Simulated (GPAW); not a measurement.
## A GW chain in GPAW: GeAs (P-1)

Aim: the G0W0 gap of GeAs (P-1) on LDA, step by step.

Method: LDA and many-body steps on it, plane waves, in GPAW 26.7.0.

**1. The structure**

The cell holds 12 atoms: 6 Ge and 6 As. Cell: a = 3.788 Å, b = 8.468 Å, c = 9.823 Å, α = 75.1°, β = 90.0°, γ = 77.1°.

The cell and positions are those that the Materials Project relaxed with its own functionals (PBE, PBE+U or r2SCAN), kept fixed.

**2. Ground state**

This step: GPAW 26.7.0; DFT, LDA, plane waves, PAW.

The ground-state density comes first.

File run.py:

```python
import json
import numpy as np
from gpaw.mpi import world
from ase import Atoms
from gpaw import GPAW, PW, FermiDirac

atoms = Atoms(['Ge', 'Ge', 'Ge', 'Ge', 'Ge', 'Ge', 'As', 'As', 'As', 'As', 'As', 'As'],
    cell=[[3.7876454951, 0.0000000000, 0.0000000000],
      [1.8879958099, 8.2553302253, 0.0000000000],
      [0.0043951071, 2.5853590647, 9.4767203670]],
    scaled_positions=[[0.2601205800, 0.4796825300, 0.2091010500],
      [0.7398794200, 0.5203174700, 0.7908989500],
      [0.3682246700, 0.2615651100, 0.0808301800],
      [0.6317753300, 0.7384348900, 0.9191698200],
      [0.9318135800, 0.1350156200, 0.4094099100],
      [0.0681864200, 0.8649843800, 0.5905900900],
      [0.6623219300, 0.6757410200, 0.1775184300],
      [0.3376780700, 0.3242589800, 0.8224815700],
      [0.9607678900, 0.0749298800, 0.1743752100],
      [0.0392321100, 0.9250701200, 0.8256247900],
      [0.3463418400, 0.3065708000, 0.4530043400],
      [0.6536581600, 0.6934292000, 0.5469956600]],
    pbc=(True, True, True))
calc = GPAW(mode=PW(450),
    xc='LDA',
    kpts={'size': (6, 4, 4), 'gamma': True},
    occupations=FermiDirac(0.001),
    nbands=-12,
    convergence={'density': 1e-6, 'bands': -3},
    maxiter=100,
    txt='gs.txt')
atoms.calc = calc
res = {'energy': atoms.get_potential_energy()}
kpts = calc.get_ibz_k_points()
res['kpts'] = kpts
res['eigenvalues'] = [calc.get_eigenvalues(kpt=k) for k in range(len(kpts))]
res['n_electrons'] = calc.get_number_of_electrons()
calc.write('gs.gpw')

if world.rank == 0:
    with open('result.json', 'w') as f:
        json.dump(res, f, default=lambda x: x.tolist())
```

The run is started by

```console
> mpirun -n 8 gpaw python run.py
```

Numbers of over 12 decimals in the logs are rounded to 6 here.

Log:

```text
__  _  _
 | _ |_)|_||  |
 |__||  | ||/\| - 26.7.0

Input parameters:
  mode=PW(ecut=450.000000),
  convergence={'density': 1e-06, 'bands': -3},
  kpts=MonkhorstPack(size=(6, 4, 4), gamma=True),
  maxiter=100,
  nbands=-12,
  occupations=Occupations(name='fermi-dirac', width=0.001, fixmagmom=False),
  xc=XC(name='LDA')
  [... matrices ...]
Diagonalizing LCAO Hamiltonian
Converting LCAO to pw mode

             As Ge

               Ge
         As Ge

               As

         As

            Ge As
         Ge

        Ge As

Atoms  # Å, Bohr magnetons
|    | symbol |        x |        y |        z |    initial magnetic moments |
|  0 |     Ge | 1.891802 | 4.500539 | 1.981592 | ( 0.0000,  0.0000,  0.0000) |
|  1 |     Ge | 3.788234 | 6.340150 | 7.495128 | ( 0.0000,  0.0000,  0.0000) |
|  2 |     Ge | 1.888894 | 2.368281 | 0.766005 | ( 0.0000,  0.0000,  0.0000) |
|  3 |     Ge | 3.791143 | 8.472408 | 8.710715 | ( 0.0000,  0.0000,  0.0000) |
|  4 |     Ge | 3.786088 | 2.173070 | 3.879863 | ( 0.0000,  0.0000,  0.0000) |
|  5 |     Ge | 1.893949 | 8.667619 | 5.596857 | ( 0.0000,  0.0000,  0.0000) |
|  6 |     As | 3.785217 | 6.037414 | 1.682293 | ( 0.0000,  0.0000,  0.0000) |
|  7 |     As | 1.894819 | 4.803275 | 7.794428 | ( 0.0000,  0.0000,  0.0000) |
|  8 |     As | 3.781282 | 1.069393 | 1.652505 | ( 0.0000,  0.0000,  0.0000) |
|  9 |     As | 1.898755 | 9.771296 | 7.824215 | ( 0.0000,  0.0000,  0.0000) |
| 10 |     As | 1.892615 | 3.702022 | 4.292995 | ( 0.0000,  0.0000,  0.0000) |
| 11 |     As | 3.787421 | 7.138667 | 5.183725 | ( 0.0000,  0.0000,  0.0000) |

Unit cell  # Å
| periodic |        x |        y |        z |  lengths |    angles |
|      yes | 3.787645 | 0.000000 | 0.000000 | 3.787645 | 75.127521 |
|      yes | 1.887996 | 8.255330 | 0.000000 | 8.468471 | 89.974364 |
|      yes | 0.004395 | 2.585359 | 9.476720 | 9.823051 | 77.117986 |

Number of symmetries: 2
Symmetry operations  # r_c * U_cc + t_c -> r_c
|   | kind |            matrix            |
| 0 |  E   |  1, 0, 0,  0, 1, 0,  0, 0, 1 |
| 1 |  i   | -1, 0, 0,  0,-1, 0,  0, 0,-1 |

BZ-sampling:
  Number of BZ points: 96
  Number of IBZ points: 52

  Monkhorst-Pack size: [6, 4, 4]
  Monkhorst-Pack shift: [0.083333, 0.125, 0.125]

K-points  # in reciprocal-cell coordinates
|     |                                coordinates |     weight |
|   0 | (  0.00000000,   0.00000000,   0.00000000) | 0.01041667 |
|   1 | (  0.00000000,   0.00000000,   0.25000000) | 0.02083333 |
|   2 | (  0.00000000,   0.00000000,   0.50000000) | 0.01041667 |
|   3 | (  0.00000000,   0.25000000,  -0.25000000) | 0.02083333 |
|   4 | (  0.00000000,   0.25000000,   0.00000000) | 0.02083333 |
|   5 | (  0.00000000,   0.25000000,   0.25000000) | 0.02083333 |
|   6 | (  0.00000000,   0.25000000,   0.50000000) | 0.02083333 |
|   7 | (  0.00000000,   0.50000000,   0.00000000) | 0.01041667 |
|   8 | (  0.00000000,   0.50000000,   0.25000000) | 0.02083333 |
|   9 | (  0.00000000,   0.50000000,   0.50000000) | 0.01041667 |
| ... |                                            |            |
|  51 | (  0.50000000,   0.50000000,   0.50000000) | 0.01041667 |

Plane wave coefficients: 6470
Cutoff: 450.000000 eV

Spin-components: 1 (collinear spins)
Bands:           39
Projectors:      60
Spin-degeneracy: 2
Datatype:        complex128

  Storage: CPU
  Wave functions: 208_673_088 bytes (26_084_136 per core)
  Projectors: 165_868_352 bytes (20_733_544 per core)
  [... matrices ...]
Parallelization:
  kpt:    8
  domain: 1
  band:   1

Density:
  Valence electrons: 54.0
  Components: 1
  Grid points: [20 42 49]
  Charge: 0.0  # |e|

Potential:
  Grid points: [20 42 49]

species:
  Ge:
    name:    Germanium
    Z:       32.0
    valence: 4
    core:    28
    charge:  0.0  # [|e|]
    compensation charges:
      type: gauss
      rc: 0.32  # [Å]
      lmax: 2
    cutoffs:
      filter: 1.77  # [Å]
      core: 3.42  # [Å]
    projectors
    | kind |    occ | energy [eV] | rcut [Å] |
    |   4s |  2.000 |     -11.940 |    1.005 |
    |   4p |  2.000 |      -4.047 |    1.005 |
    |    s |        |      15.272 |    1.005 |
    |    p |        |      23.164 |    1.005 |
    |    d |        |       0.000 |    1.005 |

    Using partial waves for Ge as LCAO basis

  As:
    name:    Arsenic
    Z:       33.0
    valence: 5
    core:    28
    charge:  0.0  # [|e|]
    compensation charges:
      type: gauss
      rc: 0.33  # [Å]
      lmax: 2
    cutoffs:
      filter: 1.87  # [Å]
      core: 2.96  # [Å]
    projectors
    | kind |    occ | energy [eV] | rcut [Å] |
    |   4s |  2.000 |     -14.691 |    1.058 |
    |   4p |  3.000 |      -5.342 |    1.058 |
    |    s |        |      12.520 |    1.058 |
    |    p |        |      21.869 |    1.058 |
    |    d |        |       0.000 |    1.058 |

    Using partial waves for As as LCAO basis

Reference energy: -710626.353229  # eV

eigensolver:
  PPCG
  Converge bands: -3
  niter=2

density mixing:
  MSR1-Mixer
  Pratt-step length: 0.05
  Maximum mixing coefficient: 0.75
  Old densities: 10
  SVD Regularization: 0.005
  Good broyden scale: 1.0
  Trust region scale: 1.0
  Backstep threshold: 4.0
  History deletion threshold: 6.0
  Fourier metric: weight=20.0, sigma=0.015

occupation numbers:
  Fermi-Dirac:
    width: 0.0010  # eV

poisson solver:
  ecut: 3600.000000  # eV

xc functional:
  name: None

Initialization done in: 1.656 s

convergence criteria:
- Maximum integral of absolute [dens]ity change: 1e-06 electrons / valence electron
- Maximum [total energy] change in last 3 cyles: 0.0005 eV / valence electron
- Maximum integral of absolute [eigenst]ate change: 4e-08 eV^2 / valence electron
maximum number of iterations: 100

SCF iterations
|iter     |     time |      energy | eigst |  dens |
|iter:   1|  |  -63.937925 | -0.03 |       |
|iter:   2|  |  -63.913735 | -1.43 | -0.99 |
|iter:   3|  |  -64.575636 | -1.17 | -1.02 |
|iter:   4|  |  -63.884854 | -0.94 | -1.18 |
|iter:   5|  |  -63.472064 | -1.58 | -1.34 |
|iter:   6|  |  -63.457966 | -2.58 | -2.04 |
|iter:   7|  |  -63.453952c| -3.27 | -2.32 |
|iter:   8|  |  -63.453927c| -3.81 | -2.86 |
|iter:   9|  |  -63.453819c| -4.20 | -3.09 |
|iter:  10|  |  -63.453817c| -4.58 | -3.57 |
|iter:  11|  |  -63.453817c| -4.91 | -4.00 |
|iter:  12|  |  -63.453817c| -5.19 | -4.47 |
|iter:  13|  |  -63.453817c| -5.50 | -5.17 |
|iter:  14|  |  -63.453817c| -5.76 | -5.73 |
|iter:  15|  |  -63.453817c| -6.07 | -6.29c|
|iter:  16|  |  -63.453817c| -6.33 | -6.79c|
|iter:  17|  |  -63.453817c| -6.62 | -7.30c|
|iter:  18|  |  -63.453817c| -6.88 | -7.59c|
|iter:  19|  |  -63.453817c| -7.17 | -8.01c|
|iter:  20|  |  -63.453817c| -7.40c| -8.51c|

Converged in 20 steps
SCF loop duration: 56.466 s (2.823 s/step)
Energy contributions relative to reference atoms: (reference = -710626.353229)
  [... matrices ...]
Energy contributions:
  Kinetic:         128.023213
  Coulomb:        -121.472643
  Zero:             -0.012089
  External:          0.000000
  Xc:              -69.992298
  Entropy:          -0.000000
  Spinorbit:         0.000000
  ----------------------------
  Free energy:     -63.453817
  Extrapolated:    -63.453817

dipole moment: (0.001030, 0.001965, 0.001718)  # |e|*Ang

Fermi level: 4.918
Eigenvalues  # (at kpt = [0.000, 0.000, 0.000])
| band index |      eig [eV] | occ [0-2] |
|          0 |        -8.827 |     2.000 |
|        ... |               |           |
|         19 |         2.747 |     2.000 |
|         20 |         3.156 |     2.000 |
|         21 |         3.158 |     2.000 |
|         22 |         3.349 |     2.000 |
|         23 |         3.430 |     2.000 |
|         24 |         3.480 |     2.000 |
|         25 |         3.520 |     2.000 |
|         26 |         3.671 |     2.000 |
|         27 |         5.495 |     0.000 |
[...]
|         31 |         6.737 |     0.000 |
|         32 |         6.884 |     0.000 |
|         33 |         7.436 |     0.000 |
|         34 |         7.480 |     0.000 |
|        ... |               |           |
|         38 |         9.169 |     0.000 |

Gap: 0.438 eV
Transition (v -> c):
  (s=0, k=9, n=26, [0.00, 0.50, 0.50]) -> (s=0, k=9, n=27, [0.00, 0.50, 0.50])
No difference between direct/indirect transitions
# Writing to gs.gpw (mode='')
  [... matrices ...]
```

The job ended after 60 s (8 MPI ranks of Arm Neoverse V2, shared host; peak memory 2.1 GiB).

Numbers from this step:

| Property | Result |
| --- | --- |
| total energy | -63.4538 eV |
| gap | 0.4377 eV |
| k of the valence top | 0, 0.5, 0.5 |
| k of the conduction bottom | 0, 0.5, 0.5 |
| least direct gap | 0.4377 eV |

The gap is direct, at (0.000, 0.500, 0.500).

**3. Bands along the symmetry lines**

Levels along a band path, at the cheap level, show where the edges lie and whether the meshes to come will hold them.

File run.py:

```python
import json
import numpy as np
from gpaw.mpi import world
from gpaw import GPAW

path = [[0.000000, 0.000000, 0.000000],
    [0.062500, 0.000000, 0.000000],
    [0.125000, 0.000000, 0.000000],
    [0.187500, 0.000000, 0.000000],
    [0.250000, 0.000000, 0.000000],
    [0.312500, 0.000000, 0.000000],
    [0.375000, 0.000000, 0.000000],
    [0.437500, 0.000000, 0.000000],
    [0.500000, 0.000000, 0.000000],
    [0.000000, 0.000000, 0.500000],
    [0.000000, 0.000000, 0.437500],
    [0.000000, 0.000000, 0.375000],
    [0.000000, 0.000000, 0.312500],
    [0.000000, 0.000000, 0.250000],
    [0.000000, 0.000000, 0.187500],
    [0.000000, 0.000000, 0.125000],
    [0.000000, 0.000000, 0.062500],
    [0.000000, 0.000000, 0.000000],
    [0.000000, -0.062500, 0.000000],
    [0.000000, -0.125000, 0.000000],
    [0.000000, -0.187500, 0.000000],
    [0.000000, -0.250000, 0.000000],
    [0.000000, -0.312500, 0.000000],
    [0.000000, -0.375000, 0.000000],
    [0.000000, -0.437500, 0.000000],
    [0.000000, -0.500000, 0.000000],
    [-0.500000, -0.500000, -0.500000],
    [-0.437500, -0.437500, -0.437500],
    [-0.375000, -0.375000, -0.375000],
    [-0.312500, -0.312500, -0.312500],
    [-0.250000, -0.250000, -0.250000],
    [-0.187500, -0.187500, -0.187500],
    [-0.125000, -0.125000, -0.125000],
    [-0.062500, -0.062500, -0.062500],
    [0.000000, 0.000000, 0.000000],
    [0.000000, -0.062500, -0.062500],
    [0.000000, -0.125000, -0.125000],
    [0.000000, -0.187500, -0.187500],
    [0.000000, -0.250000, -0.250000],
    [0.000000, -0.312500, -0.312500],
    [0.000000, -0.375000, -0.375000],
    [0.000000, -0.437500, -0.437500],
    [0.000000, -0.500000, -0.500000],
    [-0.500000, -0.500000, 0.000000],
    [-0.437500, -0.437500, 0.000000],
    [-0.375000, -0.375000, 0.000000],
    [-0.312500, -0.312500, 0.000000],
    [-0.250000, -0.250000, 0.000000],
    [-0.187500, -0.187500, 0.000000],
    [-0.125000, -0.125000, 0.000000],
    [-0.062500, -0.062500, 0.000000],
    [0.000000, 0.000000, 0.000000],
    [0.062500, 0.000000, -0.062500],
    [0.125000, 0.000000, -0.125000],
    [0.187500, 0.000000, -0.187500],
    [0.250000, 0.000000, -0.250000],
    [0.312500, 0.000000, -0.312500],
    [0.375000, 0.000000, -0.375000],
    [0.437500, 0.000000, -0.437500],
    [0.500000, 0.000000, -0.500000]]
calc = GPAW('gs.gpw').fixed_density(kpts=path,
    symmetry='off',
    nbands=37,
    convergence={'bands': 33},
    txt='bands.txt')
res = {}
kpts = calc.get_ibz_k_points()
res['kpts'] = kpts
res['eigenvalues'] = [calc.get_eigenvalues(kpt=k) for k in range(len(kpts))]
res['n_electrons'] = calc.get_number_of_electrons()

if world.rank == 0:
    with open('result.json', 'w') as f:
        json.dump(res, f, default=lambda x: x.tolist())
```

The run is started by

```console
> mpirun -n 8 gpaw python run.py
```

Log:

```text
Diagonalizing LCAO Hamiltonian
Converting LCAO to pw mode
convergence criteria:
- Maximum integral of absolute [eigenst]ate change: 4e-08 eV^2 / valence electron
maximum number of iterations: 100

SCF iterations
|iter     |     time |      energy | eigst |  dens |
|iter:   1|  |             | -0.19 |       |
|iter:   2|  |             | -1.63 |       |
|iter:   3|  |             | -2.62 |       |
[...]
|iter:  14|  |             | -6.98 |       |
|iter:  15|  |             | -7.22 |       |
|iter:  16|  |             | -7.53c|       |
SCF steps: 16
  __  _  _
 | _ |_)|_||  |
 |__||  | ||/\| - 26.7.0

Input parameters:
  mode=PW(ecut=450.000000),
  convergence={'bands': 33},
  gpts=array([20, 42, 49]),
  kpts=KPoints(kpts=array([[ 0.    ,  0.    ,  0.    ],
         [ 0.0625,  0.    ,  0.    ],
         [ 0.125 ,  0.    ,  0.    ],
         [ 0.1875,  0.    ,  0.    ],
         [ 0.25  ,  0.    ,  0.    ],
         [ 0.3125,  0.    ,  0.    ],
         [ 0.375 ,  0.    ,  0.    ],
         [ 0.4375,  0.    ,  0.    ],
[...]
[ 0.    ,  0.    ,  0.4375],
[...]
[ 0.    ,  0.    ,  0.3125],
[...]
[ 0.    ,  0.    ,  0.1875],
[...]
[ 0.    ,  0.    ,  0.0625],
[...]
[ 0.    , -0.0625,  0.    ],
[...]
[ 0.    , -0.1875,  0.    ],
[...]
[ 0.    , -0.3125,  0.    ],
[...]
[ 0.    , -0.4375,  0.    ],
[...]
[-0.5   , -0.5   , -0.5   ],
         [-0.4375, -0.4375, -0.4375],
         [-0.375 , -0.375 , -0.375 ],
         [-0.3125, -0.3125, -0.3125],
         [-0.25  , -0.25  , -0.25  ],
         [-0.1875, -0.1875, -0.1875],
[...]
[-0.0625, -0.0625, -0.0625],
[...]
[ 0.    , -0.0625, -0.0625],
[...]
[ 0.    , -0.1875, -0.1875],
[...]
[ 0.    , -0.3125, -0.3125],
[...]
[ 0.    , -0.4375, -0.4375],
[...]
[-0.4375, -0.4375,  0.    ],
[...]
[-0.3125, -0.3125,  0.    ],
         [-0.25  , -0.25  ,  0.    ],
         [-0.1875, -0.1875,  0.    ],
         [-0.125 , -0.125 ,  0.    ],
         [-0.0625, -0.0625,  0.    ],
[...]
[ 0.0625,  0.    , -0.0625],
[...]
[ 0.1875,  0.    , -0.1875],
         [ 0.25  ,  0.    , -0.25  ],
         [ 0.3125,  0.    , -0.3125],
         [ 0.375 ,  0.    , -0.375 ],
         [ 0.4375,  0.    , -0.4375],
         [ 0.5   ,  0.    , -0.5   ]])),
  maxiter=100,
  nbands=37,
  occupations=Occupations(name='fermi-dirac', width=0.001, fixmagmom=False),
  parallel={},
  symmetry=Symmetry(point_group=False, time_reversal=False),
  xc=XC(name='LDA')
```

The job ended after 45 s (8 MPI ranks; peak memory 2.3 GiB; 6 min of CPU time).

Numbers from this step:

| Property | Result |
| --- | --- |
| gap | 0.4377 eV |
| k of the valence top | 0, -0.5, -0.5 |
| k of the conduction bottom | 0, -0.5, -0.5 |
| least direct gap | 0.4377 eV |

The gap is 0.438 eV, as in the run before at this level.

Electronic bands along the path, in eV, zero at the top of the highest filled band:

```csv
point,band 24,band 25,band 26,band 27,band 28,band 29,band 30,band 31
Γ,-1.27,-1.22,-1.18,-1.03,0.79,1.20,1.78,1.84
halfway,-1.56,-1.47,-1.45,-0.98,1.41,1.66,1.81,2.04
X,-2.11,-2.11,-1.99,-1.70,0.95,1.30,1.61,1.80
jump to Y,-1.12,-1.09,-0.80,-0.72,1.08,1.15,1.24,1.62
halfway,-1.44,-1.17,-0.88,-0.81,0.93,1.26,1.52,1.74
Γ,-1.27,-1.22,-1.18,-1.03,0.79,1.20,1.78,1.84
halfway,-1.19,-1.17,-0.90,-0.43,0.81,1.20,1.30,1.46
Z,-0.90,-0.74,-0.32,-0.29,0.66,1.18,1.20,1.30
jump to R2,-2.08,-1.83,-1.03,-0.95,0.70,0.84,0.98,1.87
halfway,-1.69,-1.56,-1.24,-0.81,1.33,1.51,1.54,1.96
Γ,-1.27,-1.22,-1.18,-1.03,0.79,1.20,1.78,1.84
halfway,-1.13,-1.12,-1.04,-0.70,0.77,1.07,1.30,1.58
T2,-1.04,-0.96,-0.41,0.00,0.44,0.72,1.05,1.07
jump to U2,-2.12,-2.11,-2.00,-1.71,0.95,1.30,1.60,1.79
halfway,-1.56,-1.47,-1.45,-0.97,1.42,1.66,1.81,2.03
Γ,-1.27,-1.22,-1.18,-1.03,0.79,1.20,1.78,1.84
halfway,-1.68,-1.56,-1.24,-0.81,1.33,1.51,1.54,1.96
V2,-2.08,-1.83,-1.03,-0.95,0.71,0.84,0.98,1.88
```

**4. Empty states on the mesh, 4×2×2 mesh, 247 bands**

The sums over transitions need many empty states on a uniform mesh; this step solves for them.

File run.py:

```python
import json
import numpy as np
from gpaw.mpi import world
from gpaw import GPAW

calc = GPAW('gs.gpw').fixed_density(kpts={'size': (4, 2, 2), 'gamma': True},
    nbands=288,
    convergence={'bands': 247},
    txt='nscf.txt')
calc.write('full.gpw', mode='all')
res = {}
kpts = calc.get_ibz_k_points()
res['kpts'] = kpts
res['eigenvalues'] = [calc.get_eigenvalues(kpt=k) for k in range(len(kpts))]
res['n_electrons'] = calc.get_number_of_electrons()

if world.rank == 0:
    with open('result.json', 'w') as f:
        json.dump(res, f, default=lambda x: x.tolist())
```

The run is started by

```console
> mpirun -n 8 gpaw python run.py
```

Log:

```text
Diagonalizing LCAO Hamiltonian
Converting LCAO to pw mode
convergence criteria:
- Maximum integral of absolute [eigenst]ate change: 4e-08 eV^2 / valence electron
maximum number of iterations: 100

SCF iterations
|iter     |     time |      energy | eigst |  dens |
|iter:   1|  |             | +4.01 |       |
|iter:   2|  |             | +2.81 |       |
|iter:   3|  |             | +1.68 |       |
[...]
|iter:  13|  |             | -6.64 |       |
|iter:  14|  |             | -7.03 |       |
|iter:  15|  |             | -7.50c|       |
SCF steps: 15
  __  _  _
 | _ |_)|_||  |
 |__||  | ||/\| - 26.7.0

Input parameters:
  mode=PW(ecut=450.000000),
  convergence={'bands': 247},
  gpts=array([20, 42, 49]),
  kpts=MonkhorstPack(size=(4, 2, 2), gamma=True),
  maxiter=100,
  nbands=288,
  occupations=Occupations(name='fermi-dirac', width=0.001, fixmagmom=False),
  parallel={},
  xc=XC(name='LDA')
# Writing to full.gpw (mode='all')
  [... matrices ...]

timing:  # [seconds]
  Total: 0.168  # ━━━━━━━━━━━━━━━━━━━━━━━━━━━━━━━━━━━━━━━━━━━━━━━━━━━━━━━━━━━
```

It took 1.8 min on 8 MPI ranks; peak memory 2.3 GiB; 15 min of CPU time.

This step gave:

```
gap                                                           : 0.4377 eV
k of the valence top                                          : 0, 0.5, 0.5
k of the conduction bottom                                    : 0, 0.5, 0.5
least direct gap                                              : 0.4377 eV
k points computed                                             : 12
lowest point of the top converged band, above the valence top : 39.93 eV
```

On this mesh the gap is 0.438 eV.

[end of part 1 of 2]

[Paths, hosts, dates, memory and timing lines, banners, echoed tables and standing remarks are left out of the program output.]

[Logs are printed without paths, hosts, clocks, repeated set-up lines and the standing remarks that a program may print on its own settings, such as how far it seeks lower states.]

[Runs of the session that timed out or met a known fault of the program may be left out.]

[Hosts, paths, dates, database ids (printed as entryN), source tags and the programs' standing remarks are cut or masked in the printed files.]
